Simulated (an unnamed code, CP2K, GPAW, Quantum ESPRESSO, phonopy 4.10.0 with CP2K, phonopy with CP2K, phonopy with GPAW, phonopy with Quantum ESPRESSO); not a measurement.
# HfO2 (P4_2/nmc): zone-centre modes from displaced atoms, part 3 of 3

Is this structure of HfO2 (P4_2/nmc) stable at the zone centre, and do the programs agree?

Quantum ESPRESSO 7.5; DFT LDA, plane waves, GBRV ultrasoft pseudopotentials (first level; the others are named where they enter).

So far, highest optical zone-centre mode (no LO-TO term) (cm⁻¹): step 5 (from forces to phonons, Quantum ESPRESSO LDA (own cell)) 683; step 8 (force constants by phonopy, GPAW LDA (own cell)) 681.

## Step 12: Force constants by phonopy, CP2K LDA DZVP-MOLOPT-SR-GTH

Level of this step: DFT LDA, Gaussian and plane waves, DZVP-MOLOPT-SR-GTH basis, GTH pseudopotentials (phonopy 4.10.0 with CP2K).

phonons.py

```python
import numpy as np
import phonopy

ph = phonopy.load('phonopy_disp.yaml', produce_fc=False, is_nac=False)
f = np.load('forces.npy')
ph.forces = f - f.mean(axis=1, keepdims=True)
ph.produce_force_constants()
ph.symmetrize_force_constants()
ph.run_qpoints([[0, 0, 0]])
print('THz', np.round(ph.qpoints.frequencies[0], 3))
ph.set_irreps([0, 0, 0], degeneracy_tolerance=0.05)
ph.show_irreps()
```

Command:

```sh
> python phonons.py
```

The log of the run:

```text
THz [-0.    -0.     0.     2.805  2.805  3.222  3.222  7.199  9.121  9.863
 13.734 13.734 14.134 14.134 18.778 20.419 20.708 20.708]

-------------------------------
  Irreducible representations
-------------------------------
q-point: [0. 0. 0.]
Point group: 4/mmm
Point group at q-point: 4/mmm

Original rotation matrices:

     1         2         3         4         5         6
 --------  --------  --------  --------  --------  --------
  1  0  0   0 -1  0  -1  0  0   0  1  0   1  0  0   0 -1  0
  0  1  0   1  0  0   0 -1  0  -1  0  0   0 -1  0  -1  0  0
  0  0  1   0  0  1   0  0  1   0  0  1   0  0 -1   0  0 -1

     7         8         9        10        11        12
 --------  --------  --------  --------  --------  --------
[...]
13        14        15        16
 --------  --------  --------  --------
 -1  0  0   0  1  0   1  0  0   0 -1  0
  0  1  0   1  0  0   0 -1  0  -1  0  0
  0  0  1   0  0  1   0  0  1   0  0  1

Transformation matrix:

 1.000  0.000  0.000
 0.000  1.000  0.000
 0.000  0.000  1.000

Rotation matrices after transformation matrix:

[...]
sgv       sgd       sgv       sgd
 --------  --------  --------  --------
 -1  0  0   0  1  0   1  0  0   0 -1  0
  0  1  0   1  0  0   0 -1  0  -1  0  0
  0  0  1   0  0  1   0  0  1   0  0  1

Character table:

  1 (  -0.000): Not found. Try adjusting tolerance value in IRREPS.
    ( 3,   0.0) ( 1,   0.0) ( 1, 180.0) ( 1,   0.0) ( 1, 180.0) ( 1, 180.0)
    ( 1, 180.0) ( 1, 180.0) ( 3, 180.0) ( 1, 180.0) ( 1,   0.0) ( 1, 180.0)
    ( 1,   0.0) ( 1,   0.0) ( 1,   0.0) ( 1,   0.0)

  4 (   2.805): Eu
    ( 2,   0.0) ( 0,   0.0) ( 2, 180.0) ( 0,   0.0) ( 0,   0.0) ( 0,   0.0)
[...]
( 0,   0.0) ( 0,   0.0) ( 0,   0.0) ( 0,   0.0)

  6 (   3.222): Eg
[...]
( 0,   0.0) ( 0,   0.0) ( 0,   0.0) ( 0,   0.0)

  8 (   7.199): B1g
[...]
9 (   9.121): A1g
[...]
10 (   9.863): A2u
[...]
11 (  13.734): Eg
[...]
13 (  14.134): Eu
[...]
15 (  18.778): B1g
[...]
16 (  20.419): B2u
[...]
( 1,   0.0) ( 1, 180.0) ( 1,   0.0) ( 1, 180.0)

 17 (  20.708): Eg
    ( 2,   0.0) ( 0,   0.0) ( 2, 180.0) ( 0,   0.0) ( 0,   0.0) ( 0,   0.0)
    ( 0,   0.0) ( 0,   0.0) ( 2,   0.0) ( 0,   0.0) ( 2, 180.0) ( 0,   0.0)
    ( 0,   0.0) ( 0,   0.0) ( 0,   0.0) ( 0,   0.0)
```

Worked out from the results:

```
highest optical zone-centre mode (no LO-TO term) : 690.7 cm⁻¹
lowest optical zone-centre mode                  : 93.56 cm⁻¹
```

No LO-TO term; unit eigenvectors of the mass-weighted matrix. The modes at Γ (shares of kinetic energy by element, %):

```
mode  frequency (cm⁻¹)  Hf %  O %
   1               0.0    85   15
   2               0.0    85   15
   3               0.0    85   15
   4              93.6     9   91
   5              93.6     9   91
   6             107.5    98    2
   7             107.5    98    2
   8             240.1    97    3
   9             304.2     0  100
  10             329.0    15   85
  11             458.1     1   99
  12             458.1     1   99
  13             471.4     6   94
  14             471.4     6   94
  15             626.4     3   97
  16             681.1     0  100
  17             690.7     1   99
  18             690.7     1   99
```

Displacements in mode 5 (93.6 cm⁻¹), the largest set to 1:
```
Hf1  0.02 -0.09  0.00
Hf2  0.02 -0.09  0.00
O3  -0.01  1.00  0.00
O4  -0.01  1.00  0.00
O5  -0.21  0.03  0.00
O6  -0.21  0.03  0.00
```

Displacements in mode 6 (107.5 cm⁻¹), the largest set to 1:
```
Hf1 -0.21  1.00  0.00
Hf2  0.21 -1.00  0.00
O3  -0.07  0.29  0.00
O4   0.07 -0.29  0.00
O5  -0.06  0.31  0.00
O6   0.06 -0.31  0.00
```

The highest optical mode goes from 683 cm⁻¹ in the first level to 691 cm⁻¹ in the same cell.

## Step 13: The two compared: Quantum ESPRESSO LDA GBRV ultrasoft 45 (own cell) and CP2K LDA DZVP-MOLOPT-SR-GTH 1200

Modes are paired by rank here, not by symmetry.

Worked out from the results:

```
root-mean-square difference : 10.47 cm⁻¹
largest difference          : 19.38 cm⁻¹
```

The 12 of 15 modes that differ most. Frequencies side by side:

```
q (reciprocal lattice)  mode  Quantum ESPRESSO LDA GBRV ultrasoft 45 (own cell) (cm⁻¹)  CP2K LDA DZVP-MOLOPT-SR-GTH 1200 (cm⁻¹)
                 0 0 0     4                                                     108.5                                    93.56
                 0 0 0     5                                                     108.5                                    93.56
                 0 0 0     6                                                     119.8                                    107.5
                 0 0 0     7                                                     119.8                                    107.5
                 0 0 0     8                                                     237.5                                    240.1
                 0 0 0     9                                                     284.9                                    304.2
                 0 0 0    10                                                     325.8                                      329
                 0 0 0    11                                                     468.6                                    458.1
                 0 0 0    12                                                     468.6                                    458.1
                 0 0 0    15                                                     613.8                                    626.4
                 0 0 0    17                                                     683.1                                    690.7
                 0 0 0    18                                                     683.1                                    690.7
```

The largest difference on the solved modes is 19.4 cm⁻¹, 2.8 % of the first level's highest frequency, between 285 and 304 cm⁻¹ as paired by rank.

## Step 14: All levels side by side

Results are set side by side.

Optical modes at the zone centre, no LO-TO term. Levels:

```
                                            level  volume (Å³/atom)  highest (cm⁻¹)  median (cm⁻¹)  lowest optical (cm⁻¹)  imaginary modes
Quantum ESPRESSO LDA GBRV ultrasoft 45 (own cell)             10.56           683.1          468.6                  108.5                0
                          GPAW LDA 650 (own cell)             10.59           681.1          468.5                  107.8                0
                 CP2K LDA DZVP-MOLOPT-SR-GTH 1200             10.56           690.7          458.1                   93.6                0
```

The highest mode spans 681.1 to 690.7 cm⁻¹ over the rows.

## Step 15: Outcome

| Quantity | Value |
| --- | --- |
| space group after relaxation | P4_2/nmc |
| highest and lowest optical mode, Quantum ESPRESSO LDA GBRV ultrasoft 45 (own cell) | 683 and 108 cm⁻¹ |
| highest and lowest optical mode, GPAW LDA 650 (own cell) | 681 and 108 cm⁻¹ |
| highest and lowest optical mode, CP2K LDA DZVP-MOLOPT-SR-GTH 1200 | 691 and 94 cm⁻¹ |
| highest optical zone-centre mode (no LO-TO term) (first level) | 683.1 cm⁻¹ |

With Quantum ESPRESSO LDA the optical modes of HfO2 at the zone centre run from 109 to 683 cm⁻¹, so it is stable at Γ. Without the LO-TO term the highest polar mode is the transverse one. In the first level's cell, CP2K LDA DZVP-MOLOPT-SR-GTH 1200 misses Quantum ESPRESSO LDA GBRV ultrasoft 45 by 1.5 % of its highest frequency (root mean square). Each in its own relaxed cell, GPAW LDA 650 misses Quantum ESPRESSO LDA GBRV ultrasoft 45 by 0.31 % of its highest frequency (root mean square). GPAW LDA 650 (own cell) and CP2K LDA DZVP-MOLOPT-SR-GTH 1200 stand 1.6 % apart by the same measure. Where modes are paired by rank, a crossing of modes can hide larger changes than these shares show. No row of the table has an imaginary mode at the zone centre; other wavevectors were not solved. No LO-TO term was added to the displaced-cell results, so polar modes near Γ lack their splitting. These are harmonic frequencies at zero temperature: anharmonic shifts and linewidths and thermal expansion are left out. Spin-orbit coupling is left out, which can matter for the heavy elements here. The unnamed code's run uses PAW files made for PBE under another functional. The structure comes from a database and need not be the phase that is stable at ambient conditions.

Measured cost of this study's runs, whether or not they are used above (LDA, HfO2, 6 atoms, k-mesh 6×6×4), on shared hosts:

| program | run | cutoff | basis | supercell | hardware | wall time |
| --- | --- | --- | --- | --- | --- | --- |
| unnamed code | SCF | 420 eV | – | – | 4 threads of Arm Neoverse V1 | 2.1 s |

[Host names and launcher messages were left out of these logs when they were recorded.]

[Logs are printed without paths, hosts, clocks, repeated set-up lines and the standing remarks that a program may print on its own settings, such as how far it seeks lower states.]

[Hosts, paths, dates, database ids (printed as entryN), source tags and the programs' standing remarks are cut or masked in the printed files.]
